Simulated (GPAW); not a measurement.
Planning a run of GPAW 26.7.0 on FeS2 (Marcasite). The input:

```python
import json
import numpy as np
from gpaw.mpi import world
from gpaw.response.g0w0 import G0W0

gw = G0W0('full.gpw',
    filename='gw',
    kpts=[0, 8, 10, 13],
    bands=(18, 22),
    ecut=96,
    nbands=172,
    integrate_gamma='WS',
    frequencies={'type': 'nonlinear', 'domega0': 0.1, 'omega2': 15.0},
    eta=0.1,
    nblocksmax=True)
gw.calculate()
res = {mode: {k: v for k, v in r.items() if k != 'sigma_eskwn'}
       for mode, r in gw.all_results.items()}

if world.rank == 0:
    with open('result.json', 'w') as f:
        json.dump(res, f, default=lambda x: x.tolist())
```

The database entry behind the starting cell differs from later determinations by our own check (an axis about 0.6 % short against later determinations), so it need not match the best structure at ambient conditions.

```sh
mpirun -n 8 gpaw python run.py
```

The stored states that it reads are on a 4×4×4 mesh. Symmetry: Pnnm, No. 58, orthorhombic system. The conventional cell has a = 4.440 Å, b = 5.390 Å, c = 3.370 Å, α = 90.00°, β = 90.00°, γ = 90.00°. Fe has 6 S at 2.21 to 2.24 Å nearest. Nearest to S lie 3 Fe at 2.21 to 2.24 Å and 1 S at 2.25 Å. Farther neighbours and most contacts between anions are not listed.

How long will it take on 8 MPI ranks of AMD EPYC 7B13 (Zen 3), shared host, and how much memory?

It took 4.7 min; on shared hardware allow 2.4 min to 9.5 min. Peak host memory was 3.4 GiB.

The screening grows as filled bands × empty bands × pairs of k points, times the square of the screening basis for the matrix.

[Paths, hosts, dates, memory and timing lines, banners, echoed tables and standing remarks are left out of the program output.]

[Logs are printed without paths, hosts, clocks, repeated set-up lines and the standing remarks that a program may print on its own settings, such as how far it seeks lower states.]

[Runs of the session that timed out or met a known fault of the program may be left out.]

[Hosts, paths, dates, database ids (printed as entryN), source tags and the programs' standing remarks are cut or masked in the printed files.]
